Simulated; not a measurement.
# Al2O3 (R-3c): the host for defect calculations, part 3 of 3

Aim: the runs on the perfect crystal Al2O3 (R-3c) that a defect calculation needs first.

Plane-wave PAW DFPT, PBE; dielectric tensors, Born charges and zone-centre modes of the host (the session's first sound run).

So far. Step 2 (Dielectric tensors of the host): The principal values of the electronic dielectric tensor are 3.25, 3.29 and 3.29. The principal values of the static dielectric tensor are 10.18, 10.18 and 12.53.

## (6) Defect free supercell relaxed from displaced atoms

This step: plane-wave PAW DFT, PBE; relaxation of the defect-free supercell from random displacements, a test of the host's stability.

The input, pristine.rattled/input.yaml:

```yaml
crystal:
  lattice:
    - [4.8085600693, 2.7762234504, 8.7499145145]
    - [-4.8085600693, 2.7762234504, 8.7499145145]
    - [0.0, -5.5524469008, 8.7499145145]
  atoms:
    - { symbol: Al, position: [0.323937718, 0.323937718, 0.323937718] }
    - { symbol: Al, position: [0.426062282, 0.426062282, 0.426062282] }
    - { symbol: Al, position: [0.073937718, 0.073937718, 0.073937718] }
    - { symbol: Al, position: [0.176062282, 0.176062282, 0.176062282] }
    - { symbol: O, position: [0.2219178014, 0.0280821986, 0.375] }
    - { symbol: O, position: [0.4719178014, 0.125, 0.2780821986] }
    - { symbol: O, position: [0.0280821986, 0.375, 0.2219178014] }
    - { symbol: O, position: [0.375, 0.2219178014, 0.0280821986] }
    - { symbol: O, position: [0.125, 0.2780821986, 0.4719178014] }
    - { symbol: O, position: [0.2780821986, 0.4719178014, 0.125] }
    - { symbol: Al, position: [0.323937718, 0.323937718, 0.823937718] }
    - { symbol: Al, position: [0.426062282, 0.426062282, 0.926062282] }
    - { symbol: Al, position: [0.073937718, 0.073937718, 0.573937718] }
    - { symbol: Al, position: [0.176062282, 0.176062282, 0.676062282] }
    - { symbol: O, position: [0.2219178014, 0.0280821986, 0.875] }
    - { symbol: O, position: [0.4719178014, 0.125, 0.7780821985] }
    - { symbol: O, position: [0.0280821986, 0.375, 0.7219178015] }
    - { symbol: O, position: [0.375, 0.2219178014, 0.5280821986] }
    - { symbol: O, position: [0.125, 0.2780821986, 0.9719178014] }
    - { symbol: O, position: [0.2780821986, 0.4719178014, 0.625] }
    - { symbol: Al, position: [0.323937718, 0.823937718, 0.323937718] }
    - { symbol: Al, position: [0.426062282, 0.926062282, 0.426062282] }
    - { symbol: Al, position: [0.073937718, 0.573937718, 0.073937718] }
    - { symbol: Al, position: [0.176062282, 0.676062282, 0.176062282] }
    - { symbol: O, position: [0.2219178014, 0.5280821986, 0.375] }
    - { symbol: O, position: [0.4719178014, 0.625, 0.2780821986] }
    - { symbol: O, position: [0.0280821986, 0.875, 0.2219178014] }
    - { symbol: O, position: [0.375, 0.7219178015, 0.0280821986] }
    - { symbol: O, position: [0.125, 0.7780821985, 0.4719178014] }
    - { symbol: O, position: [0.2780821986, 0.9719178014, 0.125] }
    - { symbol: Al, position: [0.323937718, 0.823937718, 0.823937718] }
    - { symbol: Al, position: [0.426062282, 0.926062282, 0.926062282] }
    - { symbol: Al, position: [0.073937718, 0.573937718, 0.573937718] }
    - { symbol: Al, position: [0.176062282, 0.676062282, 0.676062282] }
    - { symbol: O, position: [0.2219178014, 0.5280821986, 0.875] }
    - { symbol: O, position: [0.4719178014, 0.625, 0.7780821985] }
    - { symbol: O, position: [0.0280821986, 0.875, 0.7219178015] }
    - { symbol: O, position: [0.375, 0.7219178015, 0.5280821986] }
    - { symbol: O, position: [0.125, 0.7780821985, 0.9719178014] }
    - { symbol: O, position: [0.2780821986, 0.9719178014, 0.625] }
    - { symbol: Al, position: [0.823937718, 0.323937718, 0.323937718] }
    - { symbol: Al, position: [0.926062282, 0.426062282, 0.426062282] }
    - { symbol: Al, position: [0.573937718, 0.073937718, 0.073937718] }
    - { symbol: Al, position: [0.676062282, 0.176062282, 0.176062282] }
    - { symbol: O, position: [0.7219178015, 0.0280821986, 0.375] }
    - { symbol: O, position: [0.9719178014, 0.125, 0.2780821986] }
    - { symbol: O, position: [0.5280821986, 0.375, 0.2219178014] }
    - { symbol: O, position: [0.875, 0.2219178014, 0.0280821986] }
    - { symbol: O, position: [0.625, 0.2780821986, 0.4719178014] }
    - { symbol: O, position: [0.7780821985, 0.4719178014, 0.125] }
    - { symbol: Al, position: [0.823937718, 0.323937718, 0.823937718] }
    - { symbol: Al, position: [0.926062282, 0.426062282, 0.926062282] }
    - { symbol: Al, position: [0.573937718, 0.073937718, 0.573937718] }
    - { symbol: Al, position: [0.676062282, 0.176062282, 0.676062282] }
    - { symbol: O, position: [0.7219178015, 0.0280821986, 0.875] }
    - { symbol: O, position: [0.9719178014, 0.125, 0.7780821985] }
    - { symbol: O, position: [0.5280821986, 0.375, 0.7219178015] }
    - { symbol: O, position: [0.875, 0.2219178014, 0.5280821986] }
    - { symbol: O, position: [0.625, 0.2780821986, 0.9719178014] }
    - { symbol: O, position: [0.7780821985, 0.4719178014, 0.625] }
    - { symbol: Al, position: [0.823937718, 0.823937718, 0.323937718] }
    - { symbol: Al, position: [0.926062282, 0.926062282, 0.426062282] }
    - { symbol: Al, position: [0.573937718, 0.573937718, 0.073937718] }
    - { symbol: Al, position: [0.676062282, 0.676062282, 0.176062282] }
    - { symbol: O, position: [0.7219178015, 0.5280821986, 0.375] }
    - { symbol: O, position: [0.9719178014, 0.625, 0.2780821986] }
    - { symbol: O, position: [0.5280821986, 0.875, 0.2219178014] }
    - { symbol: O, position: [0.875, 0.7219178015, 0.0280821986] }
    - { symbol: O, position: [0.625, 0.7780821985, 0.4719178014] }
    - { symbol: O, position: [0.7780821985, 0.9719178014, 0.125] }
    - { symbol: Al, position: [0.823937718, 0.823937718, 0.823937718] }
    - { symbol: Al, position: [0.926062282, 0.926062282, 0.926062282] }
    - { symbol: Al, position: [0.573937718, 0.573937718, 0.573937718] }
    - { symbol: Al, position: [0.676062282, 0.676062282, 0.676062282] }
    - { symbol: O, position: [0.7219178015, 0.5280821986, 0.875] }
    - { symbol: O, position: [0.9719178014, 0.625, 0.7780821985] }
    - { symbol: O, position: [0.5280821986, 0.875, 0.7219178015] }
    - { symbol: O, position: [0.875, 0.7219178015, 0.5280821986] }
    - { symbol: O, position: [0.625, 0.7780821985, 0.9719178014] }
    - { symbol: O, position: [0.7780821985, 0.9719178014, 0.625] }
basis:
  ecutwfc: 420
  xc_grid: 2
hamiltonian:
  xc: pbe
kpoints:
  mp_grid: { grid: [1, 1, 1] }
scf:
  occupations: { method: fermi_dirac, width: 0.01 }
  max_iter: 80
output:
  forces: true
relax:
  f_tol: 0.01
  max_steps: 120
  random_displacement: { amplitude: 0.08, seed: 57 }
checkpoint:
  write: "../pristine.rattled.run"
  compress: false
  write_wavefunctions: false
  write_every: 100000
```

Command:

```console
dft run input.yaml --threads 4 --pin off --max-ram 7536MiB --backend cpu --events-out ev --progress --plain --runs-dir out
```

Numbers of over 12 decimals in the logs are rounded to 6 here.

The log of the run:

```text
[...]
Crystal: 80 atoms, lattice volume = 700.849 Å³
Basis set: ecut = 420 eV, 13757 PW (Γ), exchange–correlation on 144×144×144 points (8 copies of the dense FFT grid, shifted against one another)
Bands: 272, of which v1, the nominal top of the filled ones, is band 192 counted from 1 (191 counted from 0)
Symmetry: 1 space group operations
k-points: 1
[...]
SCF iter   1: F=—  HF=-44551.998540 eV  |F-HF|=—  |Δ(HF+E_count)|=         —  Δρ=1.78e-3  dr2=1.31e-2  ethr=1.77e-3  ⟨swp⟩=7.0  Hψ=1304  notcnv=0  defer=46
[...]
SCF iter   6: F=-44552.012379 eV  HF=-44552.012380 eV  |F-HF|=5.20e-7  |Δ(HF+E_count)|=   1.58e-7  Δρ=1.36e-5  dr2=9.15e-7  ethr=6.51e-10  ⟨swp⟩=4.0  Hψ=804  notcnv=0
SCF 1 converged in 6 iterations: F = -44552.012379 eV  dr2 = 9.15e-7
[...]
relax step   1: F+E_penalty+E_count = -44552.01237902 eV  Δ(F+E_penalty+E_count) = +0.000e0 eV  max|allowed force component| = 2.638e0 eV/Å  Δτ_max = 0.0000 Å  (6 SCF iters, dr2 threshold 2.50e-6 eV, accepted)
[...]
relax step   2: F+E_penalty+E_count = -44554.80673302 eV  Δ(F+E_penalty+E_count) = -2.794e0 eV  max|allowed force component| = 1.520e0 eV/Å  Δτ_max = 0.0747 Å  (5 SCF iters, dr2 threshold 1.00e-4 eV, accepted)
relax step   3: F+E_penalty+E_count = -44556.43327487 eV  Δ(F+E_penalty+E_count) = -1.627e0 eV  max|allowed force component| = 1.988e-2 eV/Å  Δτ_max = 0.0820 Å  (6 SCF iters, dr2 threshold 1.00e-4 eV, accepted)
relax step   4: F+E_penalty+E_count = -44556.43328022 eV  Δ(F+E_penalty+E_count) = -5.349e-6 eV  max|allowed force component| = 2.019e-2 eV/Å  Δτ_max = 0.0000 Å  (4 SCF iters, accepted)
SCF iter   1: F=—  HF=-44556.432850 eV  |F-HF|=—  |Δ(HF+E_count)|=         —  Δρ=1.84e-4  dr2=1.99e-4  ethr=8.87e-7  ⟨swp⟩=2.0  Hψ=516  notcnv=0  defer=76
[...]
SCF iter   5: F=-44556.433659 eV  HF=-44556.433659 eV  |F-HF|=4.15e-10  |Δ(HF+E_count)|=   2.44e-8  Δρ=1.45e-6  dr2=1.21e-8  ethr=2.60e-11  ⟨swp⟩=4.0  Hψ=738  notcnv=0
SCF 5 converged in 5 iterations: F = -44556.433659 eV  dr2 = 1.21e-8
relax step   5: F+E_penalty+E_count = -44556.43365887 eV  Δ(F+E_penalty+E_count) = -3.787e-4 eV  max|allowed force component| = 6.322e-4 eV/Å  Δτ_max = 0.0020 Å  (5 SCF iters, accepted)
SCF converged after 5 iterations
Free energy (F): -44556.433659 eV
[...]
Internal energy: -44556.433659 eV  (E = F + TS)
E sigma→0 (E₀):  -44556.433659 eV
Fermi energy:    10.293852 eV
[...]
--- Forces (eV/Å), atoms counted from 1 ---
  atom   1  Al     0.00009474     0.00033898    -0.00025694
  atom   2  Al    -0.00023850    -0.00002186     0.00012944
  atom   3  Al     0.00027571    -0.00006363     0.00005546
  atom   4  Al    -0.00017129    -0.00030734     0.00038381
  atom   5  O      0.00000560    -0.00010035    -0.00023565
  atom   6  O      0.00002285    -0.00012348    -0.00009888
  atom   7  O     -0.00019380    -0.00013290    -0.00009163
  atom   8  O     -0.00009741    -0.00010978    -0.00002171
  atom   9  O      0.00022025    -0.00000452     0.00003821
  atom  10  O      0.00020156     0.00009228     0.00007482
  atom  11  Al    -0.00019661    -0.00003987     0.00018127
  atom  12  Al    -0.00000800    -0.00003824     0.00041854
  atom  13  Al     0.00028014    -0.00006118    -0.00013581
  atom  14  Al     0.00011391     0.00043790     0.00004569
  atom  15  O      0.00006491     0.00012766    -0.00031327
  atom  16  O      0.00020948     0.00008969    -0.00009296
  atom  17  O     -0.00003177    -0.00012112    -0.00016925
  atom  18  O     -0.00019462    -0.00018366    -0.00019044
  atom  19  O      0.00025961     0.00001218     0.00004620
  atom  20  O      0.00007629    -0.00002377     0.00006029
  atom  21  Al    -0.00015301    -0.00007489     0.00008393
  atom  22  Al    -0.00004742     0.00004640    -0.00009004
  atom  23  Al    -0.00014086     0.00005844     0.00014719
  atom  24  Al     0.00008927    -0.00009741     0.00016336
  atom  25  O      0.00044778    -0.00011649     0.00011958
  atom  26  O     -0.00002563     0.00006636    -0.00026180
  atom  27  O     -0.00021742     0.00000033     0.00019267
  atom  28  O     -0.00014483     0.00003486    -0.00011015
  atom  29  O      0.00028180    -0.00005709     0.00000056
  atom  30  O     -0.00014108    -0.00003597    -0.00029238
  atom  31  Al     0.00011467    -0.00022268    -0.00011462
  atom  32  Al     0.00027995    -0.00008014    -0.00000839
  atom  33  Al    -0.00025112    -0.00006195    -0.00000311
  atom  34  Al     0.00011198     0.00020494     0.00026990
  atom  35  O      0.00018558     0.00009239     0.00016203
  atom  36  O      0.00007183    -0.00001186     0.00011693
  atom  37  O     -0.00009079    -0.00012247     0.00003647
  atom  38  O     -0.00000616     0.00007292    -0.00004984
  atom  39  O     -0.00010762     0.00007484     0.00005348
  atom  40  O     -0.00008585    -0.00002901    -0.00035725
[...]
atom  69  O     -0.00008830     0.00009099    -0.00001452
  atom  70  O     -0.00009068    -0.00008525     0.00009745
  atom  71  Al     0.00063228    -0.00007580     0.00011269
  atom  72  Al     0.00000911    -0.00006180    -0.00012779
  atom  73  Al     0.00031338     0.00030095    -0.00017162
  atom  74  Al    -0.00027043    -0.00006349     0.00018297
  atom  75  O     -0.00005792     0.00014586    -0.00022864
  atom  76  O     -0.00002136    -0.00014736     0.00005055
  atom  77  O      0.00003836    -0.00001252    -0.00006884
  atom  78  O      0.00005459     0.00021116    -0.00001348
  atom  79  O      0.00009021     0.00002722    -0.00018311
  atom  80  O     -0.00035910    -0.00005688     0.00016483
  max |Σ_I F_I| component: 2.55e-5 eV/Å
--- Relaxed structure (5 steps of the walk, 5 accepted, 0 SCFs on fresh bases) ---
  F+E_penalty+E_count = -44556.43365887 eV   max|allowed force component| = 6.322e-4 eV/Å
  atoms:
    - { symbol: Al, position: [0.323866, 0.324395, 0.324479] }
    - { symbol: Al, position: [0.426052, 0.426568, 0.426651] }
    - { symbol: Al, position: [0.073866, 0.074396, 0.074477] }
    - { symbol: Al, position: [0.176055, 0.176567, 0.176648] }
    - { symbol: O, position: [0.221725, 0.028725, 0.375563] }
    - { symbol: O, position: [0.471722, 0.125485, 0.278802] }
    - { symbol: O, position: [0.028202, 0.375477, 0.222325] }
    - { symbol: O, position: [0.374965, 0.222241, 0.028798] }
    - { symbol: O, position: [0.124955, 0.278724, 0.472328] }
    - { symbol: O, position: [0.278197, 0.472241, 0.125564] }
    - { symbol: Al, position: [0.323870, 0.324394, 0.824471] }
    - { symbol: Al, position: [0.426047, 0.426567, 0.926652] }
    - { symbol: Al, position: [0.073871, 0.074398, 0.574474] }
    - { symbol: Al, position: [0.176047, 0.176570, 0.676659] }
    - { symbol: O, position: [0.221721, 0.028723, 0.875568] }
    - { symbol: O, position: [0.471720, 0.125484, 0.778801] }
    - { symbol: O, position: [0.028200, 0.375482, 0.722326] }
    - { symbol: O, position: [0.374961, 0.222244, 0.528803] }
    - { symbol: O, position: [0.124957, 0.278723, 0.972324] }
    - { symbol: O, position: [0.278198, 0.472244, 0.625560] }
    - { symbol: Al, position: [0.323873, 0.824392, 0.324477] }
    - { symbol: Al, position: [0.426049, 0.926574, 0.426653] }
    - { symbol: Al, position: [0.073871, 0.574388, 0.074475] }
    - { symbol: Al, position: [0.176047, 0.676571, 0.176648] }
    - { symbol: O, position: [0.221717, 0.528725, 0.375560] }
    - { symbol: O, position: [0.471722, 0.625481, 0.278807] }
    - { symbol: O, position: [0.028199, 0.875480, 0.222322] }
    - { symbol: O, position: [0.374960, 0.722243, 0.028804] }
    - { symbol: O, position: [0.124959, 0.778724, 0.472322] }
    - { symbol: O, position: [0.278203, 0.972244, 0.125565] }
    - { symbol: Al, position: [0.323874, 0.824393, 0.824474] }
    - { symbol: Al, position: [0.426046, 0.926574, 0.926655] }
    - { symbol: Al, position: [0.073874, 0.574392, 0.574471] }
    - { symbol: Al, position: [0.176042, 0.676573, 0.676653] }
    - { symbol: O, position: [0.221717, 0.528719, 0.875563] }
    - { symbol: O, position: [0.471719, 0.625481, 0.778804] }
    - { symbol: O, position: [0.028200, 0.875485, 0.722322] }
    - { symbol: O, position: [0.374956, 0.722245, 0.528806] }
    - { symbol: O, position: [0.124964, 0.778719, 0.972322] }
    - { symbol: O, position: [0.278202, 0.972247, 0.625564] }
    - { symbol: Al, position: [0.823876, 0.324386, 0.324477] }
    - { symbol: Al, position: [0.926043, 0.426573, 0.426655] }
    - { symbol: Al, position: [0.573877, 0.074389, 0.074473] }
    - { symbol: Al, position: [0.676045, 0.176575, 0.176652] }
    - { symbol: O, position: [0.721722, 0.028719, 0.375562] }
    - { symbol: O, position: [0.971724, 0.125477, 0.278803] }
    - { symbol: O, position: [0.528198, 0.375484, 0.222325] }
    - { symbol: O, position: [0.874957, 0.222244, 0.028804] }
    - { symbol: O, position: [0.624964, 0.278719, 0.472322] }
    - { symbol: O, position: [0.778198, 0.472243, 0.125567] }
    - { symbol: Al, position: [0.823873, 0.324392, 0.824479] }
    - { symbol: Al, position: [0.926046, 0.426576, 0.926653] }
    - { symbol: Al, position: [0.573872, 0.074389, 0.574475] }
    - { symbol: Al, position: [0.676048, 0.176571, 0.676650] }
    - { symbol: O, position: [0.721722, 0.028719, 0.875561] }
    - { symbol: O, position: [0.971722, 0.125479, 0.778806] }
    - { symbol: O, position: [0.528198, 0.375484, 0.722321] }
    - { symbol: O, position: [0.874959, 0.222243, 0.528804] }
    - { symbol: O, position: [0.624961, 0.278722, 0.972322] }
    - { symbol: O, position: [0.778199, 0.472243, 0.625568] }
    - { symbol: Al, position: [0.823870, 0.824393, 0.324471] }
    - { symbol: Al, position: [0.926049, 0.926567, 0.426651] }
    - { symbol: Al, position: [0.573868, 0.574397, 0.074477] }
    - { symbol: Al, position: [0.676051, 0.676567, 0.176657] }
    - { symbol: O, position: [0.721722, 0.528719, 0.375567] }
    - { symbol: O, position: [0.971719, 0.625482, 0.278799] }
    - { symbol: O, position: [0.528203, 0.875479, 0.222328] }
    - { symbol: O, position: [0.874962, 0.722241, 0.028800] }
    - { symbol: O, position: [0.624959, 0.778720, 0.472327] }
    - { symbol: O, position: [0.778200, 0.972242, 0.125560] }
    - { symbol: Al, position: [0.823864, 0.824398, 0.824475] }
    - { symbol: Al, position: [0.926054, 0.926568, 0.926650] }
    - { symbol: Al, position: [0.573865, 0.574396, 0.574479] }
    - { symbol: Al, position: [0.676052, 0.676566, 0.676653] }
    - { symbol: O, position: [0.721721, 0.528722, 0.875567] }
    - { symbol: O, position: [0.971719, 0.625486, 0.778800] }
    - { symbol: O, position: [0.528200, 0.875480, 0.722326] }
    - { symbol: O, position: [0.874960, 0.722241, 0.528802] }
    - { symbol: O, position: [0.624956, 0.778724, 0.972328] }
    - { symbol: O, position: [0.778199, 0.972240, 0.625562] }
```

It took 6.1 s on 4 threads of AMD EPYC 9R45, shared host; peak memory 1 GiB; 22 s of CPU time.

The steps of the relaxation:

```csv
step,energy less that of the first step (eV),largest force component (eV/Å)
1,0.0000,2.6378
2,-2.7944,1.5203
3,-4.4209,0.0199
4,-4.4209,0.0202
5,-4.4213,0.0006
```

The relaxation ends 55 meV an atom lower than the displaced start, with a largest force component of 6.3e-4 eV/Å.

## (7) Outcome

```yaml
electronic_dielectric_constant: principal values (3.25, 3.29, 3.29)
static_dielectric_constant: principal values (10.18, 10.18, 12.53)
gap_on_the_k_mesh_of_the_response_run_pbe: 5.85 eV
supercell_relaxed_in_its_symmetry_less_the_displaced_and_relaxed_one: 0.000 eV
energy_an_atom_at_the_zone_centre_alone_less_that_on_the_dense_mesh: 0.005 eV
```

In words: Step 6: The energy fell by 4.421 eV from the randomly displaced start; the atoms end within 0.005 Å of the sites as typed, once the mean shift is taken out. The displaced cell ends within 0.01 eV of the symmetric one relaxed in its symmetry, so no lower structure shows in this supercell. The k-mesh can miss the band edges, so this gap is an upper bound at this level. All at zero temperature.

[Logs are printed without paths, hosts, clocks, repeated set-up lines and the standing remarks that a program may print on its own settings, such as how far it seeks lower states.]

[Hosts, paths, dates, database ids (printed as entryN), source tags and the programs' standing remarks are cut or masked in the printed files.]

[Runs of the host that timed out are not shown.]

[For some hosts the program warned that the k-mesh of the response run may be too coarse for force constants and the static dielectric constant; such warnings are not always shown.]
